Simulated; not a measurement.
# Self-trapping of an added electron in YVO4 (I4_1/amd), part 2 of 3

Question: is an added electron in YVO4 (I4_1/amd) a free carrier or a small polaron? The trial puts it on one Y atom. The model is a cell of 48 host atoms; several levels of theory are compared, with their cost.

Plane-wave PAW DFT, HSE06 form with 0.35 exact exchange; relaxation of all atoms of a supercell at fixed charge in a uniform background; PAW set soft_1.

So far. Step 2 (Relaxation with the electron, HSE06 (α = 0.35)): Largest moments: 0.72 μB on V10, 0.00 μB on V15 and 0.00 μB on V13. The sizes of the moments in the atoms' spheres add to about 0.8 μB, shared by 1.1 atoms in effect, 95 % of it within 3.2 Å of the largest: the carrier is localised, 3.1 Å from the trial site.

In doubt: where a d or f shell is part filled, a hybrid can land on a higher state (step 4), so the values of those runs are not to be relied on.

## (3) The states that it is compared with

Its energy has a meaning only beside the cell without the carrier and the carrier left in the undistorted cell, under the same functional.

Times on 8 threads of Arm Neoverse V2, shared host:

| charge | start | kind | largest moment on one atom (μB) | time |
| --- | --- | --- | --- | --- |
| 0 | ideal sites | relaxation | - | 2 min |
| −1 | the relaxed neutral cell | single point | 0.10 | 1.9 min |

Distances from V10, which holds the largest moment, without and with the electron:

| atom | without (Å) | with (Å) | change (Å) |
| --- | --- | --- | --- |
| O25 | 1.69 | 1.77 | 0.08 |
| O42 | 1.69 | 1.77 | 0.08 |
| O22 | 1.69 | 1.77 | 0.08 |
| O37 | 1.69 | 1.77 | 0.08 |

Among the unlike neighbours of V10, the distance changes most, or as much as any, to O25, from 1.69 to 1.77 Å.

## (4) States in the gap, HSE06 (α = 0.35)

A single point on the relaxed atoms asks for the levels and how far each is spread.

Input file qm1_M1_trap.hyb/input.yaml:

```yaml
crystal:
  checkpoint: "../qm1_M1_trap.hrelax.run"
  host: checkpoint
total_charge: -1
basis:
  ecutwfc: 420
  xc_grid: 2
hamiltonian:
  xc: { preset: hse06, exx: 0.35 }
  pseudopotentials: { kind: paw, paw: { folder: soft_1 } }
kpoints:
  mp_grid: { grid: [1, 1, 1] }
magnetization:
  spin_polarized: true
  initial_magnetization: 1
  spin_locking: { lock_magnetization: hard }
scf:
  occupations: { method: fixed }
  max_iter: 80
output:
  forces: true
  charged_corrections:
    epsilon: [4.01, 4.01, 4.89]
    static_epsilon: [9.78, 9.78, 15.47]
    defect_position: [0.5, 0.5, 0.5]
  eigenvalues: true
  eigenstates: { localisation: true }
  populations: true
  efg: {}
  write_density: true
  write_potential: true
  volumetric_format: npy
checkpoint:
  read: "../qm1_M1_trap.hrelax.run"
  write: "../qm1_M1_trap.hyb.run"
  compress: false
  write_wavefunctions: true
  write_every: 100000
```

Started as:

```bash
$ dft run input.yaml --threads 8 --pin off --max-ram 17899MiB --backend cpu --events-out ev --progress --plain --runs-dir out
```

Numbers of over 12 decimals in the logs are rounded to 6 here.

What it wrote:

```text
[...]
crystal.checkpoint: the structure is that of <dir>, a `relax` run, at its step 8: its result, under {"exchange":"pbe","correlation":"pbe","exx":{"coeff":0.35,"omega":0.207870}} at a charge of -1 e; 48 atoms read, 1 with a starting moment; [...]
[...]
Y: output.efg is read without spin–orbit coupling, which moves field gradients at and beside such atoms by some per cent and up to a factor of two; PAW files take it under magnetization.noncollinear and magnetization.spin_orbit
[...]
Crystal: 48 atoms, lattice volume = 630.549 Å³
Basis set: ecut = 420 eV, 12281 PW (Γ), exchange–correlation on 128×128×144 points (8 copies of the dense FFT grid, shifted against one another)
Bands: 241, of which v1, the nominal top of the filled ones, is band 193 counted from 1 (192 counted from 0)
Symmetry: 1 space group operations
[...]
k-points: 1
[...]
Stability of the state it starts from, as read at its close in the collinear treatment: not read, because the functional holds exact exchange (a hybrid, or Hartree-Fock), whose exchange loop this test does not read (fock_operator); its run was given moments
[...]
Frozen-core exchange: fock
[...]
SCF iter   2: F=-72310.569635 eV  HF=-72310.569635 eV  |F-HF|=4.07e-9  |Δ(HF+E_count)|=   2.02e-9  Δρ=1.22e-6 (↑1.22e-6 ↓4.10e-7)  dr2=7.61e-9  dr2_m=2.17e-9  M=1.000 μB ∫|m|=1.170 μB  ethr=8.52e-12 (applied; sched 2.77e-12)  ⟨swp⟩=7.0  Hψ=1168  notcnv=0  defer=3
SCF 1 converged in 2 iterations: F = -72310.569635 eV  dr2 = 7.61e-9
[...]
atom  27  O  V_zz =    +2.106683   η = 0.9903   by run symmetry: allowed
[...]
atom  30  O  V_zz =    +1.843123   η = 0.7124   by run symmetry: allowed
[...]
atom  34  O  V_zz =    +2.018518   η = 0.6802   by run symmetry: allowed
[...]
atom  37  O  V_zz =    -3.066238   η = 0.2297   by run symmetry: allowed
[...]
atom  42  O  V_zz =    -3.074254   η = 0.2442   by run symmetry: allowed
[...]
atom  47  O  V_zz =    +2.020622   η = 0.6805   by run symmetry: allowed
[...]
F Makov-Payne    = n/a  (the rows are of the electrons' constant alone; dft place-levels tells what screens the charge)
[...]
--- Band table (eV) ---
[...]
--- Löwdin populations: 48 sites ---
  site symbol       q [e]    m [muB]
     0      Y      9.6965     0.0051
     1      Y      9.6751     0.0018
     2      Y      9.6957     0.0052
[...]
9      V     11.3855     0.9262
[...]
18      O      6.6961    -0.0009
[...]
23      O      6.7245    -0.0003
[...]
26      O      6.7243    -0.0003
[...]
29      O      6.6957    -0.0009
  [... 3 atoms left out ...]
    33      O      6.7031    -0.0010
  [... 2 atoms left out ...]
    36      O      6.7842     0.0019
  [... 4 atoms left out ...]
    41      O      6.7842     0.0024
  [... 4 atoms left out ...]
    46      O      6.7033    -0.0010
  [... 1 atom left out ...]
  spilling = 0.004338 (of n_electrons = 385.000000)
[key lines of the parts left out:]
Magnetization: 1.0000 μB (193.0000 up, 192.0000 down)
Free energy (F): -72310.569635 eV
Fermi energy:    7.628196 (↑ 7.628196, ↓ 5.063733) eV
```

The job ended after 78 s (8 threads of Arm Neoverse V2, shared host; peak memory 2.2 GiB).

The column dr2 measures how far the density is from self-consistency, as an energy; F and HF (Harris–Foulkes) agree once it is small.

From eigenstates.tsv, first k-point; energies on the run's zero. The participation number counts the atoms that a state is spread over, of 48; bands count from 0.

| spin | band | energy (eV) | occupation | participation | largest share on | share |
| --- | --- | --- | --- | --- | --- | --- |
| down | 186 | 4.598 | 1.00 | 9.2 | O22 | 0.21 |
| down | 187 | 4.599 | 1.00 | 9.2 | O42 | 0.21 |
| down | 188 | 4.638 | 1.00 | 11.1 | O22 | 0.19 |
| down | 189 | 4.640 | 1.00 | 11.1 | O37 | 0.19 |
| down | 190 | 4.773 | 1.00 | 11.8 | O24 | 0.14 |
| down | 191 | 5.064 | 1.00 | 7.7 | O22 | 0.18 |
| down | 192 | 10.301 | 0.00 | 16.1 | V9 | 0.11 |
| down | 193 | 11.015 | 0.00 | 5.2 | V9 | 0.30 |
| down | 194 | 11.107 | 0.00 | 4.9 | V11 | 0.32 |
| down | 195 | 11.115 | 0.00 | 7.7 | V9 | 0.24 |
| down | 196 | 11.127 | 0.00 | 11.8 | V16 | 0.12 |
| up | 187 | 4.583 | 1.00 | 14.5 | O37 | 0.14 |
| up | 188 | 4.625 | 1.00 | 13.3 | O22 | 0.14 |
| up | 189 | 4.625 | 1.00 | 13.3 | O42 | 0.15 |
| up | 190 | 4.756 | 1.00 | 11.3 | O24 | 0.14 |
| up | 191 | 4.953 | 1.00 | 11.2 | O22 | 0.14 |
| up | 192 | 7.628 | 1.00 | 2.8 | V10 | 0.57 |
| up | 193 | 10.361 | 0.00 | 16.3 | V9 | 0.11 |
| up | 194 | 11.011 | 0.00 | 5.2 | V9 | 0.30 |
| up | 195 | 11.097 | 0.00 | 4.6 | V9 | 0.33 |
| up | 196 | 11.104 | 0.00 | 4.9 | V11 | 0.32 |
| up | 197 | 11.122 | 0.00 | 8.9 | V16 | 0.17 |

Under HSE06 form with 0.35 exact exchange at the zone centre alone, the highest filled state is spin up, spread over 3 of 48 atoms, and the lowest empty one, 2.67 eV above it, is spin down, spread over 16 of 48 atoms.

Valence electrons by atom (Löwdin), nearest atoms first, with the excess over far atoms of the same element, which can also hold differences between inequivalent host sites (the log counts sites from 0):

| atom | distance from the centre (Å) | electrons | excess |
| --- | --- | --- | --- |
| Y3 | 0.03 | 9.696 | 0.013 |
| O19 | 2.31 | 6.696 | -0.022 |
| O30 | 2.32 | 6.696 | -0.022 |
| O34 | 2.33 | 6.703 | -0.015 |
| O47 | 2.33 | 6.703 | -0.015 |
| O42 | 2.34 | 6.784 | 0.066 |
| O37 | 2.34 | 6.784 | 0.066 |
| O27 | 2.44 | 6.724 | 0.006 |

The largest moments in the atoms' spheres: V10 0.72, V15 0.00, V13 0.00, V16 0.00, V14 0.00, V9 0.00 μB.

Isotropic hyperfine couplings from the contact spin densities (Fermi contact term with core polarisation, no dipolar part), the largest:

| atom | isotope | distance from the centre (Å) | contact spin density (e/Å³) | A (MHz) |
| --- | --- | --- | --- | --- |
| V10 | 51V | 3.12 | -1.06 | -184.2 |
| O25 | 17O | 4.50 | -0.0411 | 3.7 |
| O37 | 17O | 2.34 | -0.0411 | 3.7 |
| O22 | 17O | 4.50 | -0.0410 | 3.7 |
| O42 | 17O | 2.34 | -0.0407 | 3.7 |
| Y1 | 89Y | 6.21 | -0.0612 | 2.0 |
| Y3 | 89Y | 0.03 | -0.0610 | 2.0 |
| Y7 | 89Y | 3.83 | -0.0385 | 1.3 |
| Y6 | 89Y | 3.93 | -0.0383 | 1.2 |
| Y8 | 89Y | 3.93 | -0.0382 | 1.2 |

Spin density in the ac plane at fractional y = 0.500, through the centre, with atoms of Y and V and O within 0.45 Å of it.

Ten even steps from '_' (-0.74 × 1e-2 e/Å³) to '@' (1.69 × 1e-2 e/Å³), each cell a mean:
```
----------------::::::----====----------------::::----
------------------::::------==----------------::::::--
------------------------------------::----------------
------::::::--------------------::::::::--------------
--------::..::--------------------::::::::------------
--::::--====____--------------------::::--------------
--::::::==@@@@__..------------------------------------
----::::::++@@**..::----------------------------------
------::::::--==--::::--------------------------------
--------::::------------------------------------------
------------------------------------------------------
----------------------::::----------------------------
------------------------------------------------------
------------------------------------------------------
----::------------------------------------------------
----::::::--------------------------------------------
------::::--------------------------------------------
------------------------------------------------------
------------------------------------------------------
------------------------------------------------------
------------------------------------------------------
------------------------------------------------------
--------------::::--------==--------------------------
--------------::::::------====------------------------
```
Columns run along a (9.5 Å), rows up along c (10.1 Å). Atoms in or near the plane, at fractional coordinates: Y at (0.50, 0.50), V at (0.50, 0.00), O at (0.32, 0.00), O at (0.13, 0.37), O at (0.68, 0.82), O at (0.87, 0.94).

Valence density in the ac plane at fractional y = 0.500, through the centre, with atoms of Y and V and O within 0.45 Å of it. It is the smooth field of the valence electrons, not physical close to the nuclei.

Ten steps, logarithmic in the rise over the least value, from '_' (0 e/Å³) to '@' (15 e/Å³), each cell a mean:
```
....::::::..::==##%%##++**%%@@##==..______::++**##++--
::..::----::..::==++++==--++****++--::..__..--++**++--
......::--::::....::::::....::==++**++--..__..::------
..____..::::::..____________..--++##%%**--..____......
______..------::..____________..==**%%##++::__________
______..--++++==::______________..--****++--..________
______..::++****==::______________..::----::..________
________..--==++==::..________________................
..________..::----::::::....____________....::....::::
::..__________....::--==++==::..______......::::::::::
::....____________..--++****++--......::::::::::::::::
........______......::++******++--..::--==--::::......
..::::::........::....--++******==::::==++++==::......
::--====--::....::::....--++**++==::..::==++==::..__..
::==****++--......::........----::......::----::..____
..--++****==::..__....________........____......______
__..--++++==::..________________..::::..______________
____..::----::..________________..::::::..____________
________......____________________..::::....__________
____________________________________........__________
....________......__........__________..........__....
::....____..------::::--==--::..________..::::::......
::::......::==****++==**%%%%**--..______..--====--::..
..::::......==**%%%%****%%@@@@**::______..--++**++--::
```
Columns run along a (9.5 Å), rows up along c (10.1 Å). Atoms in or near the plane, at fractional coordinates: Y at (0.50, 0.50), V at (0.50, 0.00), O at (0.32, 0.00), O at (0.13, 0.37), O at (0.68, 0.82), O at (0.87, 0.94).

Electrostatic potential energy in the ac plane at fractional y = 0.500, through the centre, with atoms of Y and V and O within 0.45 Å of it. With pseudopotentials it is smooth inside the atoms' cores, unlike the true potential.

Ten even steps from '_' (-36 eV) to '@' (13 eV), each cell a mean:
```
%%%%##****##%%**::__..==..______--%%@@@@@@@@**::..++%%
@@%%##**++**##%%%%++++##**--....==##@@@@@@@@@@**--==%%
@@@@%%##****##%%@@@@@@@@@@%%****==--++%%@@@@@@@@%%%%@@
@@@@@@%%######%%@@@@@@@@@@@@@@%%==____--%%@@@@@@@@@@@@
@@@@@@@@%%%%%%%%@@@@@@@@@@@@@@@@%%--__..++@@@@@@@@@@@@
@@@@@@@@@@++==##@@@@@@@@@@@@@@@@@@%%==--++@@@@@@@@@@@@
@@@@@@@@@@**----%%@@@@@@@@@@@@@@@@@@@@%%%%@@@@@@@@@@@@
@@@@@@@@@@@@##++##@@@@@@@@@@@@@@@@@@@@@@%%%%%%%%@@@@@@
@@@@@@@@@@@@@@@@@@%%######%%%%@@@@@@@@@@%%######%%@@@@
@@@@@@@@@@@@@@@@@@%%**--::--**%%@@@@@@@@%%##****##%%%%
@@@@@@@@@@@@@@@@@@%%++______..++%%@@@@@@%%%%##****##%%
%%%%%%%%%%@@@@@@@@%%**..______..++%%@@%%##%%%%######%%
%%%%%%####%%@@@@@@@@%%++..______--##@@%%++++%%%%%%%%%%
@@%%##****##%%@@@@@@@@%%++::____--##%%@@##++##@@@@@@@@
@@##----++##%%@@@@@@@@@@%%##++++**##%%@@@@@@@@@@@@@@@@
@@%%==..::##%%@@@@@@@@@@@@@@%%%%%%%%@@@@@@@@@@@@@@@@@@
@@@@%%++==##@@@@@@@@@@@@@@@@@@@@@@@@@@@@@@@@@@@@@@@@@@
@@@@@@@@@@@@@@@@@@@@@@@@@@@@@@@@@@@@@@@@@@@@@@@@@@@@@@
@@@@@@@@@@@@@@@@@@@@@@@@@@@@@@@@@@@@@@@@@@@@@@@@@@@@@@
@@@@@@@@@@@@@@@@@@@@@@@@@@@@@@@@@@@@@@@@@@%%%%@@@@@@@@
@@@@@@@@@@@@@@@@@@%%%%%%%%%%@@@@@@@@@@@@%%%%%%%%%%@@@@
@@@@@@@@@@@@@@%%%%%%##==--==##%%@@@@@@@@%%%%####%%%%@@
@@%%%%@@@@@@##--::++++..____::**%%@@@@@@@@%%##**##%%%%
%%%%%%%%%%%%%%::____--::______..**%%@@@@@@%%++--++%%%%
```
Columns run along a (9.5 Å; values clipped at the 3rd and 97th percentile), rows up along c (10.1 Å). Atoms in or near the plane, at fractional coordinates: Y at (0.50, 0.50), V at (0.50, 0.00), O at (0.32, 0.00), O at (0.13, 0.37), O at (0.68, 0.82), O at (0.87, 0.94).

Uncorrected and at zero smearing, the relaxed cell lies 0.60 eV below the carrier in the undistorted cell.

This is not yet the binding energy: the image correction is missing, and with exact exchange at one k-point the spread carrier of the reference is itself shifted by a finite-cell term.

## (5) Placing the level against the band edges

A charged cell interacts with its images and has another zero of potential than the host, so place-levels corrects and aligns it with a run of the defect-free crystal.

Input file levels.hyb.yaml:

```yaml
host:
  run: host.hyb.run
states: [qm1_M1_trap.hyb.run, q0_ideal.hyb.run]
geometry_from:
  qm1_M1_trap.hyb.run: qm1_M1_trap.hrelax.run
  q0_ideal.hyb.run: q0_ideal.hrelax.run
  host.hyb.run: host.hrelax.run
chemical_potentials: {}
```

Started as:

```bash
$ dft place-levels levels.hyb.yaml -- --threads 8 --pin off --max-ram 17899MiB
```

What it wrote:

```text
(0/-1) 4.587 eV above the valence edge, 0.759 eV under the conduction edge
formation energy of charge 0: -0.000 eV with the Fermi level at the valence edge
formation energy of charge -1: +4.587 eV with the Fermi level at the valence edge
  edges by {"exchange":"pbe","correlation":"pbe","exx":{"coeff":0.35,"omega":0.207870}}, gap 5.346 eV; the host is sampled to repeats of 9.46 Å
  the defect's cells are sampled to repeats of 9.46 Å, like sampling
  charge 0: +0.000 eV for its dipole among its images, +0.000 omitted
  charge -1: -72310.3807 eV with its correction of +0.189 eV, at epsilon [9.78, 9.78, 15.47], aligned at sites: +0.0239 eV, mean over 9 atomic sites at or beyond 4.73 Å from the defect at [0.5000, 0.5000, 0.5000], with +0.000000 for the charge's moments and [...]
  charge -1: by its spins about the atoms it stands at 0.250 0.250 0.750, with an rms radius of about 1.6 Å (0.9 0.9 0.9 Å across the planes of the cell's vectors)
  of the host: (host) band edges are its mesh's, and a band can turn off it. A run with kpoints.band_path: { path: [VBM, CBM], npoints: 1 } finds the zone's; [...]
  of states[1] (q0_ideal.hyb.run): its only k-point is the zone centre, where a defect's energies can be off by tenths of an eV or more: see "From the zone centre to a mesh" in the quickstart; [...]
  of states[0] (qm1_M1_trap.hyb.run): its energy less the host's errs by more the larger the cell: their exchange is not summed between the same points (point_sum); [...]
```

Elapsed: 0.94 s, on 8 threads.

Counted from the neutral cell, this state lies 0.76 eV below a free electron at the conduction bottom.

[end of part 2 of 3]

[Logs are printed without paths, hosts, clocks, repeated set-up lines and the standing remarks that a program may print on its own settings, such as how far it seeks lower states.]

[Hosts, paths, dates, database ids (printed as entryN), source tags and the programs' standing remarks are cut or masked in the printed files.]

[For some hosts the program warned that the k-mesh of the response run may be too coarse for force constants and the static dielectric constant; such warnings are not shown here.]
